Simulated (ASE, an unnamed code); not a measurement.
**InAgP2S6(010) slab (80 atoms): cost and accuracy of settings**

Aim: see how far forces and energy of InAgP2S6(010) slab (80 atoms) move when the settings change, and what each change costs. A setting counts as converged where the r.m.s. difference of forces stays under 1 % of the r.m.s. force.

Calculated with the unnamed code; Kohn-Sham DFT, PBE, PAW (set soft_2), plane waves.

## (1) The starting structure

The cell holds 80 atoms: 8 In, 8 Ag, 16 P and 48 S. Cell: a = 12.364 Å, b = 12.957 Å, c = 23.175 Å, α = 90.0°, β = 90.0°, γ = 90.0°. It derives from InAgP2S6 (P-31c, COD entry). P-31c (COD entry) InAgP2S6 (cell 6.182, 6.182, 12.96, 90, 90, 120), (010) slab of 2 repeat layers, 2 x 1 surface cells, 14 Å of vacuum; atoms within 3.21 Å of the bottom held; every coordinate displaced by a Gaussian of 0.05 Å. Vacuum lies along c.

What the set-up can't give: Only the Γ point is sampled in the main run, in a cell whose shortest periodic width is 12 Å.

## (2) Plane-wave single point

The first run fixes the reference, at a cutoff of 420 eV.

The input, input.yaml:

```yaml
crystal:
  lattice:
    - [12.364, 0.0, 0.0]
    - [0.0, 12.957, 0.0]
    - [0.0, 0.0, 23.17475]
  atoms:
    - { symbol: In, position: [0.4867, 0.7501, 0.30946] }
    - { symbol: In, position: [0.47833, 0.24813, 0.30839] }
    - { symbol: Ag, position: [0.23684, 0.75451, 0.38719] }
    - { symbol: Ag, position: [0.48636, 0.24975, 0.4597] }
    - { symbol: P, position: [0.48676, 0.8422, 0.46595] }
    - { symbol: P, position: [0.48273, 0.66743, 0.46009] }
    - { symbol: P, position: [0.24265, 0.16796, 0.38632] }
    - { symbol: P, position: [0.23497, 0.33544, 0.39032] }
    - { symbol: S, position: [0.05747, 0.87805, 0.38977] }
    - { symbol: S, position: [0.32021, 0.87591, 0.30359] }
    - { symbol: S, position: [0.33161, 0.87607, 0.46591] }
    - { symbol: S, position: [0.14452, 0.61936, 0.46644] }
    - { symbol: S, position: [0.40796, 0.6167, 0.38653] }
    - { symbol: S, position: [0.15283, 0.6222, 0.30376] }
    - { symbol: S, position: [0.15807, 0.12368, 0.46382] }
    - { symbol: S, position: [0.16038, 0.12055, 0.31697] }
    - { symbol: S, position: [0.39415, 0.1181, 0.37923] }
    - { symbol: S, position: [0.08296, 0.37692, 0.38072] }
    - { symbol: S, position: [0.30927, 0.36679, 0.46053] }
    - { symbol: S, position: [0.31645, 0.38124, 0.31389] }
    - { symbol: In, position: [0.23647, 0.7506, 0.54037] }
    - { symbol: In, position: [0.23331, 0.25073, 0.541] }
    - { symbol: Ag, position: [0.4899, 0.74418, 0.61772] }
    - { symbol: Ag, position: [0.24278, 0.24276, 0.69595] }
    - { symbol: P, position: [0.23314, 0.83746, 0.69342] }
    - { symbol: P, position: [0.2364, 0.66146, 0.69517] }
    - { symbol: P, position: [0.49405, 0.1608, 0.61236] }
    - { symbol: P, position: [0.486, 0.33945, 0.62035] }
    - { symbol: S, position: [0.30839, 0.88338, 0.62133] }
    - { symbol: S, position: [0.06487, 0.87821, 0.53993] }
    - { symbol: S, position: [0.07645, 0.87429, 0.69873] }
    - { symbol: S, position: [0.39468, 0.61865, 0.69408] }
    - { symbol: S, position: [0.16443, 0.61753, 0.62338] }
    - { symbol: S, position: [0.40159, 0.61399, 0.53431] }
    - { symbol: S, position: [0.41451, 0.11895, 0.69479] }
    - { symbol: S, position: [0.39843, 0.12422, 0.54665] }
    - { symbol: S, position: [0.14174, 0.12265, 0.61515] }
    - { symbol: S, position: [0.33218, 0.37658, 0.60836] }
    - { symbol: S, position: [0.06207, 0.37844, 0.68925] }
    - { symbol: S, position: [0.06935, 0.37936, 0.54873] }
    - { symbol: In, position: [0.99029, 0.74968, 0.31077] }
    - { symbol: In, position: [0.98502, 0.24944, 0.30993] }
    - { symbol: Ag, position: [0.73196, 0.75117, 0.38705] }
    - { symbol: Ag, position: [0.98636, 0.24734, 0.46523] }
    - { symbol: P, position: [0.98591, 0.83341, 0.46032] }
    - { symbol: P, position: [0.98745, 0.66245, 0.46394] }
    - { symbol: P, position: [0.74109, 0.16621, 0.3843] }
    - { symbol: P, position: [0.73623, 0.33501, 0.38615] }
    - { symbol: S, position: [0.56221, 0.88868, 0.39089] }
    - { symbol: S, position: [0.83071, 0.87592, 0.30763] }
    - { symbol: S, position: [0.83171, 0.88049, 0.46845] }
    - { symbol: S, position: [0.64785, 0.62523, 0.46749] }
    - { symbol: S, position: [0.91352, 0.6173, 0.38711] }
    - { symbol: S, position: [0.65277, 0.61665, 0.30282] }
    - { symbol: S, position: [0.66023, 0.11662, 0.45934] }
    - { symbol: S, position: [0.64678, 0.11258, 0.31582] }
    - { symbol: S, position: [0.89237, 0.1213, 0.37835] }
    - { symbol: S, position: [0.58242, 0.38114, 0.38101] }
    - { symbol: S, position: [0.80593, 0.37882, 0.46145] }
    - { symbol: S, position: [0.82091, 0.37892, 0.31465] }
    - { symbol: In, position: [0.73614, 0.7511, 0.53862] }
    - { symbol: In, position: [0.73204, 0.25551, 0.54038] }
    - { symbol: Ag, position: [0.98476, 0.7472, 0.6177] }
    - { symbol: Ag, position: [0.73153, 0.25437, 0.69545] }
    - { symbol: P, position: [0.73852, 0.83935, 0.69423] }
    - { symbol: P, position: [0.7328, 0.66493, 0.69291] }
    - { symbol: P, position: [0.98936, 0.16075, 0.61722] }
    - { symbol: P, position: [0.97963, 0.33367, 0.61552] }
    - { symbol: S, position: [0.80991, 0.8827, 0.61758] }
    - { symbol: S, position: [0.56884, 0.87943, 0.53677] }
    - { symbol: S, position: [0.57235, 0.88202, 0.70018] }
    - { symbol: S, position: [0.895, 0.62576, 0.69734] }
    - { symbol: S, position: [0.66569, 0.62351, 0.61789] }
    - { symbol: S, position: [0.89804, 0.6163, 0.53435] }
    - { symbol: S, position: [0.91133, 0.12188, 0.6889] }
    - { symbol: S, position: [0.90788, 0.1141, 0.54514] }
    - { symbol: S, position: [0.65033, 0.12487, 0.613] }
    - { symbol: S, position: [0.82888, 0.37851, 0.61027] }
    - { symbol: S, position: [0.55527, 0.38364, 0.69201] }
    - { symbol: S, position: [0.57188, 0.38085, 0.54626] }
kpoints:
  mp_grid: { grid: [1, 1, 1] }
hamiltonian:
  xc: pbe
scf:
  occupations: { method: fermi_dirac, width: 0.025 }
output:
  forces: true
  populations: true
  dos:
    method: { smearing: { sigma: 0.15 } }
    de: 0.1
    projected: { site_lists: { Ag: [Ag], In: [In], P: [P], S: [S] } }
  eigenvalues: true
  write_density: true
  write_potential: true
  volumetric_format: npy
  elf: true
```

On the command line:

```sh
$ dft run input.yaml --threads 8 --pin off --max-ram 15872MiB --backend cpu --events-out ev --progress --plain --runs-dir out
```

Numbers of over 12 decimals in the logs are rounded to 6 here.

Output:

```text
Engine: dft, aarch64-unknown-linux-gnu
Pseudopotentials: kind: paw
Pseudopotential: In, paw, valence charge 13, recommended cutoff 420 eV (normal), In.paw
Pseudopotential: Ag, paw, valence charge 19, recommended cutoff 420 eV (normal), Ag.paw
Pseudopotential: P, paw, valence charge 5, recommended cutoff 420 eV (normal), P.paw
Pseudopotential: S, paw, valence charge 6, recommended cutoff 420 eV (normal), S.paw
[... 5 lines on functional and potentials left out ...]
Crystal: 80 atoms, lattice volume = 3712.603 Å³
Basis set: ecut = 420 eV, 72567 PW (Γ), exchange–correlation on 180×180×320 points (8 copies of the dense FFT grid, shifted against one another)
Bands: 392, of which v1, the nominal top of the filled ones, is band 312 counted from 1 (311 counted from 0)
Symmetry: 1 space group operations
Space group: P1 (ITA 1), of the structure as read, at distance tolerance 1.5e-4 Å
k-points: 1
[... 9 lines on functional and potentials left out ...]
Initial density: superposition of atomic densities (neutral atoms: chi_scale 0, normalization atom), corrected by the library's trained network
Initial wavefunctions: pseudopotential atomic-orbital guess
Functional: x = pbe(κ = 0.804, μ = 0.219515), c = pbe(β = 0.066725)
SCF iter   1: F=—  HF=-160903.713691 eV  |F-HF|=—  |Δ(HF+E_count)|=         —  Δρ=4.92e-3  dr2=6.03e0  ethr=1.77e-3  ⟨swp⟩=8.0  Hψ=2005  notcnv=0  defer=35
preconditioner: auto → LDOS  [metal: Δε(μ)=0.038 eV  Ē_g=10.162 eV  σ=0.025 eV  W_gap=0.36  n_scr=524 (ndim 8)  ℏωp=14.4 eV  f_vac=0.487  D(μ)=48.12/eV (n_scr^D=218)  β→1.0]
SCF iter   2: F=—  HF=-160903.816247 eV  |F-HF|=—  |Δ(HF+E_count)|=   1.03e-1  Δρ=6.63e-3  dr2=1.03e1  ethr=9.67e-4  ⟨swp⟩=2.0  Hψ=455  notcnv=0  defer=68
SCF iter   3: F=—  HF=-160903.379869 eV  |F-HF|=—  |Δ(HF+E_count)|=   4.36e-1  Δρ=1.53e-3  dr2=3.71e-1  ethr=9.67e-4  ⟨swp⟩=2.0  Hψ=325  notcnv=0  defer=68
SCF iter   4: F=—  HF=-160903.377227 eV  |F-HF|=—  |Δ(HF+E_count)|=   2.64e-3  Δρ=8.52e-4  dr2=1.03e-1  ethr=5.95e-5  ⟨swp⟩=2.0  Hψ=456  notcnv=0  defer=68
SCF iter   5: F=—  HF=-160903.371383 eV  |F-HF|=—  |Δ(HF+E_count)|=   5.84e-3  Δρ=6.32e-4  dr2=6.29e-2  ethr=1.65e-5  ⟨swp⟩=2.0  Hψ=429  notcnv=0  defer=68
SCF iter   6: F=—  HF=-160903.368580 eV  |F-HF|=—  |Δ(HF+E_count)|=   2.80e-3  Δρ=4.99e-4  dr2=3.25e-2  ethr=1.01e-5  ⟨swp⟩=1.0  Hψ=324  notcnv=0  defer=68
SCF iter   7: F=—  HF=-160903.367069 eV  |F-HF|=—  |Δ(HF+E_count)|=   1.51e-3  Δρ=2.84e-4  dr2=9.12e-3  ethr=5.21e-6  ⟨swp⟩=2.0  Hψ=384  notcnv=0  defer=68
SCF iter   8: F=—  HF=-160903.366569 eV  |F-HF|=—  |Δ(HF+E_count)|=   5.00e-4  Δρ=1.79e-4  dr2=2.77e-3  ethr=1.46e-6  ⟨swp⟩=2.0  Hψ=496  notcnv=0  defer=68
SCF iter   9: F=—  HF=-160903.366435 eV  |F-HF|=—  |Δ(HF+E_count)|=   1.34e-4  Δρ=1.30e-4  dr2=1.65e-3  ethr=4.45e-7  ⟨swp⟩=2.0  Hψ=518  notcnv=0  defer=68
SCF iter  10: F=—  HF=-160903.366342 eV  |F-HF|=—  |Δ(HF+E_count)|=   9.24e-5  Δρ=7.72e-5  dr2=5.67e-4  ethr=2.65e-7  ⟨swp⟩=2.0  Hψ=485  notcnv=0  defer=68
[...]
SCF iter  13: F=—  HF=-160903.366488 eV  |F-HF|=—  |Δ(HF+E_count)|=   9.22e-5  Δρ=2.76e-5  dr2=7.59e-5  ethr=2.43e-8  ⟨swp⟩=2.0  Hψ=482  notcnv=0  defer=68
SCF iter  14: F=—  HF=-160903.367562 eV  |F-HF|=—  |Δ(HF+E_count)|=   1.07e-3  Δρ=1.70e-5  dr2=2.46e-5  ethr=1.22e-8  ⟨swp⟩=2.0  Hψ=475  notcnv=0  defer=68
SCF iter  15: F=—  HF=-160903.367567 eV  |F-HF|=—  |Δ(HF+E_count)|=   5.11e-6  Δρ=1.06e-5  dr2=9.20e-6  ethr=3.95e-9  ⟨swp⟩=2.0  Hψ=507  notcnv=0  defer=68
SCF iter  16: F=—  HF=-160903.367567 eV  |F-HF|=—  |Δ(HF+E_count)|=   1.57e-7  Δρ=7.79e-6  dr2=5.15e-6  ethr=1.47e-9  ⟨swp⟩=2.0  Hψ=507  notcnv=0  defer=68
SCF iter  17: F=—  HF=-160903.367567 eV  |F-HF|=—  |Δ(HF+E_count)|=   9.76e-8  Δρ=5.13e-6  dr2=2.28e-6  ethr=8.26e-10  ⟨swp⟩=2.0  Hψ=495  notcnv=0  defer=68
SCF iter  18: F=—  HF=-160903.367567 eV  |F-HF|=—  |Δ(HF+E_count)|=   1.35e-7  Δρ=4.41e-6  dr2=1.54e-6  ethr=3.65e-10  ⟨swp⟩=2.0  Hψ=325  notcnv=0  defer=68
SCF iter  19: F=—  HF=-160903.367567 eV  |F-HF|=—  |Δ(HF+E_count)|=   2.79e-7  Δρ=2.40e-6  dr2=5.56e-7  ethr=2.47e-10  ⟨swp⟩=2.0  Hψ=325  notcnv=0  defer=68
SCF iter  20: F=—  HF=-160903.367568 eV  |F-HF|=—  |Δ(HF+E_count)|=   6.86e-7  Δρ=1.79e-6  dr2=3.09e-7  ethr=8.91e-11  ⟨swp⟩=3.0  Hψ=604  notcnv=0  defer=68
SCF iter  21: F=—  HF=-160903.367568 eV  |F-HF|=—  |Δ(HF+E_count)|=   2.65e-7  Δρ=1.26e-6  dr2=1.42e-7  ethr=4.95e-11  ⟨swp⟩=1.0  Hψ=324  notcnv=0  defer=68
SCF iter  22: F=-160903.367568 eV  HF=-160903.367568 eV  |F-HF|=2.59e-8  |Δ(HF+E_count)|=   8.80e-8  Δρ=8.40e-7  dr2=6.06e-8  ethr=1.60e-11  ⟨swp⟩=22.0  Hψ=4038  notcnv=0
SCF 1 converged in 22 iterations: F = -160903.367568 eV  dr2 = 6.06e-8
  greatest PAW one-centre occupation: 1.000 electrons in one spin orbital (limit 2), on the Ag atom at site 62 (counted from 0), in its partial waves of l = 0
WARN: The output density's exchange-correlation potential varies sharply where the density is thin. Do not read a vacuum level from v_tot or v_xc, or from such a field of the output density. On a cell that repeats whose density bears no net charge and no dipole along the vacuum's axis use v_es (v_loc + v_h of the components); [...]
SCF converged after 22 iterations
Free energy (F): -160903.367568 eV
Harris-Foulkes:  -160903.367568 eV  (|F-HF|=2.59e-8)
Internal energy: -160903.198367 eV  (E = F + TS)
E sigma→0 (E₀):  -160903.282967 eV
Entropy (-TS):   -0.169202 eV (-2.115 meV/atom)
Fermi energy:    0.009596 eV
--- Per-component energies (eV) ---
  E_band       = -7824.515185
  E_kinetic    = 12413.000451
  E_local      = -301496.725088  (includes V_loc(G=0)·N_el)
  E_nonlocal   = 5512.736356
  E_hartree    = 144828.213928
  E_xc         = -8814.349064
  E_vxc        = -7797.366730  (∫ρ·V_xc dr)
  E_paw        = -102401.973043  (= ΣΔE_a)
  E_vpaw       = -6112.552169  (= ΣTr[D̂ρ^β])
  E_aug_tail   = 0.002860  (compensation charges beyond the density's cutoff)
  E_ewald      = 89055.895234
  E_smearing   = -0.169202  (= −TS)
  E_closure    = 0.000000  (closes the sum)
  Σ components = -160903.367568   (vs F -160903.367568, Δ=0.00e0)
--- Forces (eV/Å), atoms counted from 1 ---
  atom   1  In     0.15585086    -0.00225088     0.29307538
  atom   2  In     0.42557835     0.29221508     0.57664664
  atom   3  Ag     0.03986305    -0.15195423    -0.96828291
  atom   4  Ag     0.24863430    -0.08046978     0.14748900
  atom   5  P      1.02509717    -0.85211425    -1.58833217
  atom   6  P      0.30719189    -0.53163765     0.50668934
  atom   7  P     -1.64126057    -0.87107722     0.88696208
  atom   8  P      0.49620945    -0.21147878    -3.06266197
  atom   9  S      1.13090574     0.97041772    -0.53367074
  atom  10  S      0.63721465    -1.45108524     0.05832905
  atom  11  S     -1.60829895     0.74013951     0.02155551
  atom  12  S      0.44823768    -0.00742666     0.00845484
  atom  13  S      0.17588220     0.09309896     0.62309462
  atom  14  S     -0.59836459     1.56353644     0.08116827
[...]
atom  79  S      0.48284426     0.03819141     0.94611512
  atom  80  S     -0.30071574     0.19332862    -0.30543800
  max |Σ_I F_I| component: 1.77e-5 eV/Å
--- Band table (eV) ---
  k-point 0: bands = ["-91.0223", "-90.9102", "-90.9074", "-90.8933", [... 376 levels ...], "4.8030", "4.8081", "4.8697", "4.9359", "4.9877", "5.0302", "5.0476", "5.0873", "5.1159", "5.1587", "5.1758", "5.1921"]
--- Löwdin populations: 80 sites ---
  site symbol       q [e]
     0     In     12.5209
     1     In     12.5355
     2     Ag     18.3261
[...]
79      S      6.3067
  spilling = 0.010332 (of n_electrons = 624.000000)
```

Run time: 40 s. Hardware: 8 threads of Arm Neoverse V2, shared host; peak memory 4.5 GiB; 5.1 min of CPU time.

The program notes that the exchange-correlation potential is rough where the density is thin.

Numbers from this run:

| Property | Result |
| --- | --- |
| free energy | -160903.3676 eV |
| free energy per atom | -2011.2921 eV/atom |
| SCF cycles | 22 |
| r.m.s. force component | 0.8127 eV/Å |
| longest force | 3.819 eV/Å |
| Fermi energy | 0.009596 eV |
| levels partly filled by over 2 per cent | 6 |
| spilling of the projection | 0.01033 |

The r.m.s. force component of 0.81 eV/Å sets the scale for the differences below.

## (3) K-mesh 2×2×1

Large cells are often run on few k-points; this run checks whether the reference had enough.

input.yaml, the sections that differ from step 2:

```yaml
kpoints:
  mp_grid: { grid: [2, 2, 1] }
output:
  forces: true
  populations: intrinsic
  dos:
    method: { smearing: { sigma: 0.1 } }
    de: 0.1
    projected: { site_lists: { Ag: [Ag], In: [In], P: [P], S: [S] } }
  eigenvalues: true
# crystal, hamiltonian, scf: as in step 2
```

Output:

```text
[...]
Crystal: 80 atoms, lattice volume = 3712.603 Å³
Basis set: ecut = 420 eV, 72567 PW (Γ), exchange–correlation on 180×180×320 points (8 copies of the dense FFT grid, shifted against one another)
Bands: 392, of which v1, the nominal top of the filled ones, is band 312 counted from 1 (311 counted from 0)
Symmetry: 1 space group operations
[...]
k-points: 4
[...]
SCF iter   1: F=—  HF=-160904.196112 eV  |F-HF|=—  |Δ(HF+E_count)|=         —  Δρ=5.09e-3  dr2=6.70e0  ethr=1.77e-3  ⟨swp⟩=8.0  Hψ=7845  notcnv=0  defer=148
[...]
SCF iter  21: F=—  HF=-160903.810985 eV  |F-HF|=—  |Δ(HF+E_count)|=   1.48e-7  Δρ=1.11e-6  dr2=1.54e-7  ethr=6.96e-11  ⟨swp⟩=2.0  Hψ=1951  notcnv=0  defer=272
SCF iter  22: F=-160903.810985 eV  HF=-160903.810985 eV  |F-HF|=4.71e-9  |Δ(HF+E_count)|=   1.08e-7  Δρ=6.90e-7  dr2=5.40e-8  ethr=1.60e-11  ⟨swp⟩=17.2  Hψ=9225  notcnv=0
SCF 1 converged in 22 iterations: F = -160903.810985 eV  dr2 = 5.40e-8
[...]
SCF converged after 22 iterations
Free energy (F): -160903.810985 eV
[...]
Internal energy: -160903.689168 eV  (E = F + TS)
E sigma→0 (E₀):  -160903.750076 eV
Entropy (-TS):   -0.121817 eV (-1.523 meV/atom)
Fermi energy:    -0.003369 eV
[...]
Σ components = -160903.810985   (vs F -160903.810985, Δ=0.00e0)
--- Forces (eV/Å), atoms counted from 1 ---
  atom   1  In     0.15269642    -0.00521185     0.25656467
  atom   2  In     0.43134489     0.29397405     0.56033484
  atom   3  Ag     0.03507675    -0.14850272    -0.95305613
  atom   4  Ag     0.25160193    -0.07596467     0.15195882
[...]
atom  80  S     -0.26756931     0.17428755    -0.29870459
  max |Σ_I F_I| component: 1.58e-5 eV/Å
--- Band table (eV) ---
[...]
--- intrinsic populations: 80 sites ---
  site symbol       q [e]
     0     In     12.5503
     1     In     12.5715
     2     Ag     18.3609
[...]
79      S      6.4113
  spilling = 0.000000 (of n_electrons = 624.000000)
```

Elapsed: 2.9 min, on 8 threads; peak memory 12 GiB.

The program notes that it cut back its work space to fit the memory limit.

Forces differ from the reference by 40 meV/Å r.m.s., 5.0 % of their size, over a tolerance of 1 %; the energy by -5.5 meV/atom. It took 2.9 min and 22 cycles; the reference's time can't be set against it, since the two runs asked for unlike analyses. This is the tighter run, so the reference isn't converged in this setting (nor is this run shown to be).

## (4) Own harder PAW set (710 eV)

The potentials are swapped, which tests an error that a higher cutoff doesn't remove. The valence count goes from 624 to 688 electrons, so the frozen core changes too. Besides, the cutoff goes from 420 to 710 eV.

This step: Kohn-Sham DFT, PBE, PAW (dft set), plane waves (unnamed code).

input.yaml, the sections that differ from step 3:

```yaml
kpoints:
  mp_grid: { grid: [1, 1, 1] }
hamiltonian:
  xc: pbe
  pseudopotentials: { kind: paw, source: dft }
output:
  forces: true
  populations: true
  dos:
    method: { smearing: { sigma: 0.15 } }
    de: 0.1
    projected: { site_lists: { Ag: [Ag], In: [In], P: [P], S: [S] } }
  eigenvalues: true
# crystal, scf: as in step 3
```

Output:

```text
[...]
Crystal: 80 atoms, lattice volume = 3712.603 Å³
Basis set: ecut = 710 eV, 159405 PW (Γ), exchange–correlation on 250×256×480 points (8 copies of the dense FFT grid, shifted against one another)
Bands: 424, of which v1, the nominal top of the filled ones, is band 344 counted from 1 (343 counted from 0)
Symmetry: 1 space group operations
[...]
k-points: 1
[...]
SCF iter   1: F=—  HF=-187993.387705 eV  |F-HF|=—  |Δ(HF+E_count)|=         —  Δρ=3.43e-2  dr2=7.83e1  ethr=3.10e-3  ⟨swp⟩=9.0  Hψ=2454  notcnv=0  defer=10
[...]
SCF iter  24: F=—  HF=-187976.598725 eV  |F-HF|=—  |Δ(HF+E_count)|=   1.04e-8  Δρ=1.25e-6  dr2=1.42e-7  ethr=5.13e-11  ⟨swp⟩=2.0  Hψ=541  notcnv=0  defer=68
SCF iter  25: F=-187976.598725 eV  HF=-187976.598725 eV  |F-HF|=7.10e-8  |Δ(HF+E_count)|=   3.03e-9  Δρ=8.68e-7  dr2=8.20e-8  ethr=1.45e-11  ⟨swp⟩=20.0  Hψ=2723  notcnv=0
SCF 1 converged in 25 iterations: F = -187976.598725 eV  dr2 = 8.20e-8
[...]
SCF converged after 25 iterations
Free energy (F): -187976.598725 eV
[...]
Internal energy: -187976.429559 eV  (E = F + TS)
E sigma→0 (E₀):  -187976.514142 eV
Entropy (-TS):   -0.169165 eV (-2.115 meV/atom)
Fermi energy:    0.192683 eV
[...]
Σ components = -187976.598725   (vs F -187976.598725, Δ=0.00e0)
--- Forces (eV/Å), atoms counted from 1 ---
  atom   1  In     0.15621011    -0.00225209     0.29130723
  atom   2  In     0.42603944     0.29239847     0.57603345
  atom   3  Ag     0.03949802    -0.15273487    -0.96795327
  atom   4  Ag     0.24935054    -0.08082584     0.14807305
[...]
atom  80  S     -0.30103743     0.19488586    -0.30454235
  max |Σ_I F_I| component: 5.02e-5 eV/Å
--- Band table (eV) ---
[...]
--- Löwdin populations: 80 sites ---
  site symbol       q [e]
     0     In     20.5489
     1     In     20.5622
     2     Ag     18.3272
[...]
79      S      6.2962
  spilling = 0.009153 (of n_electrons = 688.000000)
```

Wall time 99 s (8 threads); peak memory 11 GiB.

Keys that differ from the reference: hamiltonian.pseudopotentials.kind = "paw" and hamiltonian.pseudopotentials.source = "dft".

Forces differ from the reference by 2.0 meV/Å r.m.s., 0.25 % of their size. It took 99 s and 25 cycles; the reference's time can't be set against it, since the two runs asked for unlike analyses.

(Part 1 of 4 ends here.)

[Logs are printed without paths, hosts, clocks, repeated set-up lines and the standing remarks that a program may print on its own settings, such as how far it seeks lower states.]

[Hosts, paths, dates, database ids (printed as entryN), source tags and the programs' standing remarks are cut or masked in the printed files.]
